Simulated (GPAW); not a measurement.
# Core-hole calculation of the Zn K edge in Al2ZnSe4 (I-4), part 2 of 3

Aim: the dependence of the Zn K near-edge features of Al2ZnSe4 (I-4) on volume.

GPAW 26.7.0; X-ray absorption from dipole matrix elements to empty bands, plane-wave PAW LDA.

So far. Step 2 (Ground state of the crystal): The mesh shows a gap of 2.19 eV, so the hole is first treated in a charged cell, without the excited electron.

### 4. Spectrum with FCH, Zn atom 5

The holes are 5.5 Å apart. In GPAW the data set carries the hole's charge, so charge=0 means a charged cell and charge=-1 a neutral one. The excited electron is left out and a uniform background balances the charge. After the field has converged, empty bands are computed with the density fixed and the dipole matrix elements are summed.

The absorber has 4 Se at 2.44 Å (tetrahedral, site symmetry -4).

Contents of xas.py:

```python
import numpy as np
from ase import Atoms
from ase.parallel import parprint, paropen
from gpaw import GPAW, PW, FermiDirac, Mixer, MixerDif, setup_paths
from gpaw.test import gen
setup_paths.insert(0, '.')
gen('Zn', name='fch1s', xcname='LDA', corehole=(1, 0, 1), write_xml=True)
from gpaw.mpi import world
world.barrier()

atoms = Atoms('Se4ZnAl2',
    cell=[[-5.503, 0, 0],
     [0, 5.503, 0],
     [2.7515, -2.7515, -5.45]],
    scaled_positions=[[0.38, 0.39, 0.26],
     [0.13, 0.62, 0.74],
     [0.88, 0.87, 0.26],
     [0.61, 0.12, 0.74],
     [0, 0, 0],
     [0.5, 0.5, 0],
     [0.75, 0.25, 0.5]],
    pbc=True)
atoms.calc = calc = GPAW(legacy_gpaw=True, mode=PW(430), xc='LDA', setups={4: 'fch1s'},
    kpts={'size': (4, 4, 4), 'gamma': True}, occupations=FermiDirac(0.02),
    charge=0, mixer=Mixer(0.1, 5, 50), maxiter=150,
    convergence={'density': 0.0001}, txt='scf.txt')
energy = atoms.get_potential_energy() + calc.get_reference_energy()
ef = calc.get_fermi_level()
out = dict(energy=energy, fermi=ef, forces=atoms.get_forces().tolist())
parprint(f'all-electron energy {energy:.4f} eV, Fermi level {ef:.4f} eV')
ev = np.array([[calc.get_eigenvalues(k, s) for k in range(len(calc.get_ibz_k_points()))] for s in range(calc.get_number_of_spins())])
out['homo'], out['lumo'], out['counts'] = ev[ev < ef].max(), ev[ev > ef].min(), sorted(set((ev < ef).sum((0, 2)).tolist()))
out['filled'] = (ev[:, 0] < ef).sum(1).tolist()

from ase.units import Ha
from gpaw.xas import dipole_matrix_elements
nb = int(calc.get_number_of_electrons() / 2) + 101
top, nb = nb, nb + 8 + nb // 12
nscf = calc.fixed_density(kpts={'size': (4, 4, 4), 'gamma': True}, nbands=nb,
    convergence={'bands': top, 'eigenstates': 1e-5}, maxiter=60, txt='nscf.txt')
cell = atoms.cell.array
ops = [cell.T @ U.T @ np.linalg.inv(cell.T) for U in nscf.wfs.kd.symmetry.op_scc]
filled = [21]  # bands filled in the ground state, by spin
E = np.arange(-6, 34, 0.1)
fwhm = np.interp(E, [4, 25], [1.67, 3.5])
Y, X, zero, highest = 0, 0, 1e9, 1e9
for spin in range(nscf.get_number_of_spins()):
    wfs = nscf.wfs
    A = dipole_matrix_elements(wfs.setups[4])
    eps = np.zeros((wfs.kd.nibzkpts, nb))
    d = np.zeros((3, A.shape[1], wfs.kd.nibzkpts, nb), complex)
    for kpt in wfs.kpt_u:
        if kpt.s == spin and 4 in kpt.P_ani:
            eps[kpt.k] = kpt.eps_n * Ha
            d[:, :, kpt.k] = (kpt.weight * wfs.nspins / 2) ** 0.5 * np.inner(A, kpt.P_ani[4])
    world.sum(eps)
    world.sum(d)
    T = np.einsum('amkn,bmkn->abkn', d, d.conj()).real
    T = sum(np.einsum('ai,ijkn,bj->abkn', R, T, R) for R in ops) / len(ops)
    empty = np.ones_like(eps, bool) & (np.arange(nb) >= filled[spin])
    zero, highest = min(zero, eps[empty].min()), min(highest, eps[:, top - 1].min())
    lines = [(eps, T, empty)] if spin == 0 else lines + [(eps, T, empty)]
for eps, T, empty in lines:
    f = np.einsum('aakn->akn', T).reshape(3, -1)
    x = eps.ravel() - zero
    w = np.interp(x, E, fwhm) / 2.35482
    g = np.exp(-0.5 * ((E[:, None] - x) / w) ** 2) / (w * (2 * np.pi) ** 0.5)
    Y = Y + (f * empty.ravel()) @ g.T
    X = X + (f * ~empty.ravel()) @ g.T
out.update(E=E.round(2).tolist(), xas=Y.tolist(), xes=X.tolist(), zero=zero, valid=highest - zero, nk=len(eps), nb=nb)
for i in range(0, len(E), 10):
    parprint(f'{E[i]:7.2f}', *(f'{v:10.3e}' for v in Y[:, i]))
import json
with paropen('out.json', 'w') as f:
    json.dump(out, f)
```

On the command line:

```sh
> OMP_NUM_THREADS=1 mpirun -n 2 gpaw python xas.py
```

Numbers of over 12 decimals in the logs are rounded to 6 here.

What it wrote:

```text
Input parameters:
  convergence: {density: 0.0001}
  kpts: {gamma: True,
         size: (4, 4, 4)}
  maxiter: 150
  mixer: {backend: pulay,
          beta: 0.1,
          method: separate,
          nmaxold: 5,
          weight: 50}
  mode: {ecut: 430.0,
         name: pw}
  occupations: {fixmagmom: False,
                name: fermi-dirac,
                width: 0.02}
  setups: {4: fch1s}

Initialize ...

[... PAW data sets ...]

Reference energy: -316333.764738  # eV

Spin-paired calculation

[... convergence settings ...]
Symmetries present (total): 4
  [... symmetry matrices ...]

64 k-points: 4 x 4 x 4 Monkhorst-Pack grid + [1/8,1/8,1/8]
14 k-points in the irreducible part of the Brillouin zone
       k-points in crystal coordinates                weights
   0:     0.00000000    0.00000000    0.00000000          1/64
   1:     0.00000000    0.00000000    0.25000000          2/64
   2:     0.00000000    0.00000000    0.50000000          1/64
   3:     0.25000000    0.00000000    0.00000000          8/64
   4:     0.25000000    0.00000000    0.50000000          8/64
   5:     0.25000000    0.25000000   -0.25000000          4/64
   6:     0.25000000    0.25000000    0.25000000          4/64
   7:     0.25000000    0.25000000    0.50000000          8/64
   8:     0.50000000    0.00000000    0.25000000          4/64
   9:     0.50000000    0.00000000    0.50000000          4/64
          ...
  13:     0.50000000    0.50000000    0.50000000          2/64

Wave functions: Plane wave expansion
  Cutoff energy: 430.000 eV
  Number of coefficients (min, max): 3338, 3363
  Pulay-stress correction: 0.000000 eV/Ang^3 (de/decut=0.000000)
  Using FFTW library
  Wavefunction extrapolation:
    Improved wavefunction reuse through dual PAW basis

Occupation numbers: Fermi-Dirac:
  width: 0.0200  # eV

Eigensolver
   Davidson(niter=2)

Densities:
  Coarse grid: 35*35*35 grid
  Fine grid: 70*70*70 grid
  Total Charge: 1.000000

Density mixing:
  Method: separate
  Backend: pulay
  Linear mixing parameter: 0.1
  old densities: 5
  Width of damping distribution: 1.1
  Damping of long wavelength oscillations: 50

[... Hamiltonian set-up ...]
Number of atoms: 7
Number of atomic orbitals: 33
Number of bands in calculation: 30
Number of valence electrons: 42
Bands to converge: occupied

... initialized

Initializing position-dependent things.

Density initialized from atomic densities
Creating initial wave functions:
  30 bands from LCAO basis set

             Al
           Se     Zn
                Se

           Al         Se

              Se

Atomic positions and initial magnetic moments

Positions:
   0 Se    -1.375750    1.430780   -1.417000    ( 0.0000,  0.0000,  0.0000)
   1 Se     1.320720    1.375750   -4.033000    ( 0.0000,  0.0000,  0.0000)
   2 Se    -4.127250    4.072220   -1.417000    ( 0.0000,  0.0000,  0.0000)
   3 Se    -1.320720   -1.375750   -4.033000    ( 0.0000,  0.0000,  0.0000)
   4 Zn     0.000000    0.000000    0.000000    ( 0.0000,  0.0000,  0.0000)
   5 Al    -2.751500    2.751500    0.000000    ( 0.0000,  0.0000,  0.0000)
   6 Al    -2.751500    0.000000   -2.725000    ( 0.0000,  0.0000,  0.0000)

Unit cell:
           periodic     x           y           z      points  spacing
  1. axis:    yes   -5.503000    0.000000    0.000000    35     0.1404
  2. axis:    yes    0.000000    5.503000    0.000000    35     0.1404
  3. axis:    yes    2.751500   -2.751500   -5.450000    35     0.1557

  Lengths:   5.503000   5.503000   6.696567
  Angles:  114.260265 114.260265  90.000000

Effective grid spacing dv^(1/3) = 0.1567

iter:   1   -45.957251
iter:   2   -45.521949   -1.62  -1.00
iter:   3   -44.950990   -1.11  -1.07
iter:   4   -44.910319   -2.93  -1.36
iter:   5   -44.902210   -2.65  -1.53
iter:   6   -44.896388c  -3.22  -2.20
iter:   7   -44.888555c  -3.69  -2.20
iter:   8   -44.888522c  -4.22  -2.81
iter:   9   -44.888372c  -4.82  -2.90
iter:  10   -44.888341c  -5.47  -3.23
iter:  11   -44.888334c  -6.05  -3.44
iter:  12   -44.888321c  -6.03  -3.51
iter:  13   -44.888320c  -6.71  -3.89
iter:  14   -44.888319c  -7.23  -4.00
iter:  15   -44.888318c  -7.46c -4.11c

Converged after 15 iterations.

Dipole moment: (-2.227512, -2.227512, -0.000000) |e|*Ang

Energy contributions relative to reference atoms: (reference = -316333.764738)

Kinetic:        +34.138211
Potential:      -44.397643
External:        +0.000000
XC:             -34.547874
Entropy (-ST):   -0.000000
Local:           -0.081013
SIC:             +0.000000
--------------------------
Free energy:    -44.888318
Extrapolated:   -44.888318

Showing only first 2 kpts
 Kpt  Band  Eigenvalues  Occupancy
  0    19      3.49412    2.00000
  0    20      3.49412    2.00000
  0    21      5.21687    0.00000
  0    22      6.06327    0.00000

  1    19      3.21121    2.00000
  1    20      3.21121    2.00000
  1    21      5.91054    0.00000
[...]
Fermi level: 4.07178

Gap: 1.723 eV
Transition (v -> c):
  (s=0, k=0, n=20, [0.00, 0.00, 0.00]) -> (s=0, k=0, n=21, [0.00, 0.00, 0.00])
No difference between direct/indirect transitions

Forces in eV/Ang:
  0 Se    0.62326    0.07429   -0.22157
  1 Se   -0.07429    0.62326    0.22157
  2 Se   -0.62326   -0.07429   -0.22157
  3 Se    0.07429   -0.62326    0.22157
  4 Zn   -0.00000    0.00000    0.00000
  5 Al    0.00000    0.00000    0.00000
  6 Al    0.00000    0.00000    0.00000
Scalar-relativistic atomic LDA calculation for Zn (Zinc, Z=30)
Core hole in 1s state (1s occupation: 1.0)
600 radial gridpoints.
|------------------------------------------------|
|------------------------------------------------|
[... the atom generator's iteration count ...]

Energy contributions:
-------------------------
Kinetic:    +1455.313461
XC:           -60.592874
Potential:  -2831.921453
-------------------------
Total:      -1437.200866

state      eigenvalue         ekin         rmax
-----------------------------------------------
1s^1.0 :  -362.370562   457.247084        0.033
2s^2.0 :   -45.586324    89.692358        0.186
2p^6.0 :   -40.551796    88.902557        0.147
3s^2.0 :    -5.578362    20.178333        0.572
3p^6.0 :    -3.921210    18.278078        0.568
3d^10.0:    -1.035193    13.091422        0.530
4s^2.0 :    -0.603317     2.163486        1.866
4p^0.0 :    -0.343743     1.345124        2.300
-----------------------------------------------
(units: Bohr and Hartree)

Generating PAW setup
Kinetic energy of the core from tauc = 1332.765430
Cutoffs:
rc(s)=2.430
rc(p)=2.400
rc(d)=2.230
rc(vbar)=2.260
rc(comp)=2.200
rc(nct)=2.430

Kinetic energy of the core states: 1320.072273
Charge: 1.0
Core electrons: 17.0
Valence electrons: 12.0
Pseudo-core charge: 0.063801
Shape function alpha=2.066
Pseudo-electron charge 3.436182
state    eigenvalue         norm
--------------------------------
4s(2) :    -0.603317     1.206269
*s    :     0.396683
4p(0) :    -0.343743     1.021921
*p    :     0.656257
3d(10):    -1.035193     0.095984
*d    :    -0.035193
--------------------------------

Diagonalizing with gridspacing h=0.050

state   all-electron     PAW
-------------------------------
4s:      -0.603317    -0.603615
4p:      -0.343743    -0.343956
3d:      -1.035193    -1.035651
*f:                   -0.018332
-------------------------------
<dir> UserWarning: Initial realspace grid (27,27,35) inconsistent with symmetries.
  warnings.warn(
<dir> UserWarning: Using symmetrized grid: (35,35,35).

  warnings.warn('Using symmetrized grid: ({},{},{}).\n'.format(*N_c))
<dir> UserWarning: Initial realspace grid (27,27,35) inconsistent with symmetries.
  warnings.warn(
<dir> UserWarning: Using symmetrized grid: (35,35,35).

  warnings.warn('Using symmetrized grid: ({},{},{}).\n'.format(*N_c))
all-electron energy -316378.6531 eV, Fermi level 4.0718 eV
[...]
31.00  1.282e-07  1.282e-07  1.379e-07
  32.00  1.260e-07  1.260e-07  1.402e-07
  33.00  1.264e-07  1.264e-07  1.411e-07
```

Run time: 2.3 min. Hardware: 2 MPI ranks of Arm Neoverse V1, shared host; peak memory 0.35 GiB.

The Zn K spectrum, Zn atom 5, full core hole (charged cell) (energy from the lowest empty level; intensity scaled to a mean of 1 over the first 20 eV; polarised curves are means over the symmetry-equivalent atoms):

```csv
E (eV),isotropic,ε ⊥ c,ε ∥ c
-2.00,0.00,0.00,0.00
-1.25,0.00,0.00,0.00
-0.50,0.01,0.01,0.03
0.25,0.09,0.06,0.16
1.00,0.33,0.26,0.47
1.75,0.71,0.62,0.87
2.50,1.01,0.96,1.12
3.25,1.34,1.37,1.26
4.00,1.88,2.04,1.57
4.75,2.11,2.28,1.76
5.50,1.64,1.68,1.55
6.25,1.13,1.09,1.21
7.00,0.96,0.87,1.15
7.75,0.90,0.77,1.14
8.50,0.85,0.75,1.04
9.25,0.90,0.86,0.98
10.00,0.99,1.00,0.97
10.75,1.03,1.06,0.97
11.50,1.02,1.06,0.95
12.25,1.00,1.05,0.91
13.00,0.99,1.03,0.90
13.75,0.97,1.00,0.92
14.50,0.92,0.92,0.90
15.25,0.84,0.84,0.84
16.00,0.78,0.78,0.77
16.75,0.79,0.80,0.77
17.50,0.85,0.86,0.83
18.25,0.90,0.90,0.91
19.00,0.90,0.88,0.93
19.75,0.85,0.83,0.89
20.50,0.82,0.81,0.85
21.25,0.82,0.82,0.83
22.00,0.83,0.82,0.84
22.75,0.81,0.81,0.82
23.50,0.77,0.77,0.78
24.25,0.74,0.74,0.74
25.00,0.73,0.74,0.71
25.75,0.74,0.75,0.72
26.50,0.77,0.78,0.75
27.25,0.79,0.80,0.78
28.00,0.79,0.79,0.80
28.75,0.78,0.78,0.79
29.50,0.77,0.76,0.78
30.25,0.75,0.74,0.78
31.00,0.75,0.73,0.78
31.75,0.74,0.72,0.79
```

Main maxima below 30 eV (height): 4.6 eV (2.13), 11.0 eV (1.03), 18.6 eV (0.91) and 27.8 eV (0.80). A K edge sees empty p states on the absorber.

The hole costs E(hole) − E(ground) = 9667.28 eV, and the lowest empty level of the hole cell on the spectrum's mesh lies at 5.22 eV, which puts the zero at 9672.50 eV. One term is added: -30.82 eV, since the hole is spin-paired here and a spin-polarised one costs that much less in the free atom (computed apart). The photon energy is then 9641.68 eV. The tabulated edge of the element is 9659 eV. The functional and the charged cell's background leave an error in such absolute values: in the free atom LDA prices this hole 19.1 eV below PBE (computed apart), and PBE is itself good to a few eV.

### 5. Reference energy of the cell

The cell changes for the next run, so it gets a reference energy of its own.

The cell differs from the one that the last finished run ended in (a 5.503 → 5.557 Å, b 5.503 → 5.557 Å, c 6.697 → 6.763 Å).

Contents of scf.py:

```python
import numpy as np
from ase import Atoms
from ase.parallel import parprint, paropen
from gpaw import GPAW, PW, FermiDirac, Mixer, MixerDif, setup_paths
from gpaw.test import gen
setup_paths.insert(0, '.')
gen('Zn', name='nch1s', xcname='LDA', corehole=(1, 0, 0), write_xml=True)
from gpaw.mpi import world
world.barrier()

atoms = Atoms('Se4ZnAl2',
    cell=[[-5.55748869, 0, 0],
     [0, 5.55748869, 0],
     [2.77874435, -2.77874435, -5.50396391]],
    scaled_positions=[[0.38, 0.39, 0.26],
     [0.13, 0.62, 0.74],
     [0.88, 0.87, 0.26],
     [0.61, 0.12, 0.74],
     [0, 0, 0],
     [0.5, 0.5, 0],
     [0.75, 0.25, 0.5]],
    pbc=True)
atoms.calc = calc = GPAW(legacy_gpaw=True, mode=PW(430), xc='LDA', setups={4: 'nch1s'},
    kpts={'size': (4, 4, 4), 'gamma': True}, occupations=FermiDirac(0.02),
    charge=0, mixer=Mixer(0.1, 5, 50), maxiter=150,
    convergence={'density': 0.0001}, txt='scf.txt')
energy = atoms.get_potential_energy() + calc.get_reference_energy()
ef = calc.get_fermi_level()
out = dict(energy=energy, fermi=ef, forces=atoms.get_forces().tolist())
parprint(f'all-electron energy {energy:.4f} eV, Fermi level {ef:.4f} eV')
ev = np.array([[calc.get_eigenvalues(k, s) for k in range(len(calc.get_ibz_k_points()))] for s in range(calc.get_number_of_spins())])
out['homo'], out['lumo'], out['counts'] = ev[ev < ef].max(), ev[ev > ef].min(), sorted(set((ev < ef).sum((0, 2)).tolist()))
out['filled'] = (ev[:, 0] < ef).sum(1).tolist()
import json
with paropen('out.json', 'w') as f:
    json.dump(out, f)
```

On the command line:

```sh
> OMP_NUM_THREADS=1 mpirun -n 2 gpaw python scf.py
```

What it wrote:

```text
Input parameters:
  convergence: {density: 0.0001}
  kpts: {gamma: True,
         size: (4, 4, 4)}
  maxiter: 150
  mixer: {backend: pulay,
          beta: 0.1,
          method: separate,
          nmaxold: 5,
          weight: 50}
  mode: {ecut: 430.0,
         name: pw}
  occupations: {fixmagmom: False,
                name: fermi-dirac,
                width: 0.02}
  setups: {4: nch1s}

Initialize ...

[...]
*s    :     0.771506
4p(0) :    -0.045217     1.008310
*p    :     0.954783
3d(10):    -0.383140     0.154691
*d    :     0.616860
--------------------------------

Diagonalizing with gridspacing h=0.050

state   all-electron     PAW
-------------------------------
4s:      -0.228494    -0.228671
4p:      -0.045217    -0.045275
3d:      -0.383140    -0.383726
*f:                    0.072913
-------------------------------
all-electron energy -326045.8966 eV, Fermi level 3.9408 eV
[key lines of the parts left out:]
Converged after 17 iterations.
Dipole moment: (-2.190971, -2.190971, 0.000000) |e|*Ang
Free energy:    -32.457713
Fermi level: 3.94081
```

Wall time 55 s (2 MPI ranks); peak memory 0.25 GiB.

Reference energy: -326045.897 eV with the cores included.

### 6. Spectrum with FCH, Zn atom 5

Shorter bonds are expected to push antibonding states and scattering resonances up, and longer ones down; the cell is scaled to test that.

Changed against the first core-hole run: volume scale from 1 to 1.03.

Edit xas.py of step 4 so:

```diff
@@ -11,5 +11,5 @@
 atoms = Atoms('Se4ZnAl2',
-    cell=[[-5.503, 0, 0],
-     [0, 5.503, 0],
-     [2.7515, -2.7515, -5.45]],
+    cell=[[-5.55748869, 0, 0],
+     [0, 5.55748869, 0],
+     [2.77874435, -2.77874435, -5.50396391]],
     scaled_positions=[[0.38, 0.39, 0.26],
@@ -36,3 +36,3 @@
 from gpaw.xas import dipole_matrix_elements
-nb = int(calc.get_number_of_electrons() / 2) + 101
+nb = int(calc.get_number_of_electrons() / 2) + 104
 top, nb = nb, nb + 8 + nb // 12
```

On the command line:

```sh
> OMP_NUM_THREADS=1 mpirun -n 2 gpaw python xas.py
```

What it wrote:

```text
Input parameters:
  convergence: {density: 0.0001}
  kpts: {gamma: True,
         size: (4, 4, 4)}
  maxiter: 150
  mixer: {backend: pulay,
          beta: 0.1,
          method: separate,
          nmaxold: 5,
          weight: 50}
  mode: {ecut: 430.0,
         name: pw}
  occupations: {fixmagmom: False,
                name: fermi-dirac,
                width: 0.02}
  setups: {4: fch1s}

Initialize ...

[...]
*d    :    -0.035193
--------------------------------

Diagonalizing with gridspacing h=0.050

state   all-electron     PAW
-------------------------------
4s:      -0.603317    -0.603615
4p:      -0.343743    -0.343956
3d:      -1.035193    -1.035651
*f:                   -0.018332
-------------------------------
all-electron energy -316378.3467 eV, Fermi level 3.7384 eV
[...]
32.00  1.268e-07  1.268e-07  1.413e-07
  33.00  1.292e-07  1.292e-07  1.409e-07
[key lines of the parts left out:]
Converged after 16 iterations.
Dipole moment: (-2.232847, -2.232847, 0.000000) |e|*Ang
Free energy:    -44.581917
Fermi level: 3.73841
```

The job ended after 4.5 min (2 MPI ranks; peak memory 0.48 GiB).

```csv
E (eV),first run,this run
-2.0,0.00,0.00
-1.0,0.00,0.00
0.0,0.05,0.04
1.0,0.33,0.29
2.0,0.82,0.79
3.0,1.20,1.19
4.0,1.88,1.91
5.0,2.01,2.08
6.0,1.26,1.31
7.0,0.96,0.97
8.0,0.87,0.86
9.0,0.87,0.88
10.0,0.99,1.00
11.0,1.03,1.04
12.0,1.01,1.01
13.0,0.99,0.98
14.0,0.96,0.93
15.0,0.87,0.83
16.0,0.78,0.76
17.0,0.80,0.81
18.0,0.89,0.89
19.0,0.90,0.88
20.0,0.84,0.83
21.0,0.82,0.82
22.0,0.83,0.83
23.0,0.80,0.79
24.0,0.75,0.74
25.0,0.73,0.74
26.0,0.75,0.77
27.0,0.79,0.79
28.0,0.79,0.79
29.0,0.78,0.77
30.0,0.76,0.75
31.0,0.75,0.75
32.0,0.74,0.75
```

The scaled spectrum changes by 2 % r.m.s. The highest intensity below 24 eV stays at 4.6 eV.

The photon energy of the zero moves by -0.15 eV.

### 7. Cell without a hole, the energy reference

The cell changes for the next run, so it gets a reference energy of its own.

The cell differs from the one that the last finished run ended in (a 5.557 → 5.611 Å, b 5.557 → 5.611 Å, c 6.763 → 6.828 Å).

Edit scf.py of step 5 so:

```diff
@@ -11,5 +11,5 @@
 atoms = Atoms('Se4ZnAl2',
-    cell=[[-5.55748869, 0, 0],
-     [0, 5.55748869, 0],
-     [2.77874435, -2.77874435, -5.50396391]],
+    cell=[[-5.61092936, 0, 0],
+     [0, 5.61092936, 0],
+     [2.80546468, -2.80546468, -5.55688988]],
     scaled_positions=[[0.38, 0.39, 0.26],
```

On the command line:

```sh
> OMP_NUM_THREADS=1 mpirun -n 2 gpaw python scf.py
```

What it wrote:

```text
Input parameters:
  convergence: {density: 0.0001}
  kpts: {gamma: True,
         size: (4, 4, 4)}
  maxiter: 150
  mixer: {backend: pulay,
          beta: 0.1,
          method: separate,
          nmaxold: 5,
          weight: 50}
  mode: {ecut: 430.0,
         name: pw}
  occupations: {fixmagmom: False,
                name: fermi-dirac,
                width: 0.02}
  setups: {4: nch1s}

Initialize ...

[...]
<dir> UserWarning: Initial realspace grid (27,27,35) inconsistent with symmetries.
  warnings.warn(
<dir> UserWarning: Using symmetrized grid: (35,35,35).

  warnings.warn('Using symmetrized grid: ({},{},{}).\n'.format(*N_c))
<dir> UserWarning: Initial realspace grid (27,27,35) inconsistent with symmetries.
  warnings.warn(
<dir> UserWarning: Using symmetrized grid: (35,35,35).

  warnings.warn('Using symmetrized grid: ({},{},{}).\n'.format(*N_c))
all-electron energy -326045.8045 eV, Fermi level 3.6170 eV
[key lines of the parts left out:]
Converged after 16 iterations.
Dipole moment: (-2.193866, -2.193866, 0.000000) |e|*Ang
Free energy:    -32.365654
Fermi level: 3.61698
```

Elapsed: 32 s, on 2 MPI ranks; peak memory 0.24 GiB.

Reference energy: -326045.805 eV with the cores included.

[end of part 2 of 3]

[Banner, clock and machine lines of the logs are left out without a mark of their own.]

[Logs are printed without paths, hosts, clocks, repeated set-up lines and the standing remarks that a program may print on its own settings, such as how far it seeks lower states.]

[Hosts, paths, dates, database ids (printed as entryN), source tags and the programs' standing remarks are cut or masked in the printed files.]

[Lists of maxima count a maximum above −3 eV only where it reaches 4 % of the highest in the window and stands out from its surroundings by 2 % of it (1.5 % where it reaches 55 %); shoulders and weaker maxima are passed over, and of the rest the first, up to two pre-edge ones and the few strongest are named.]
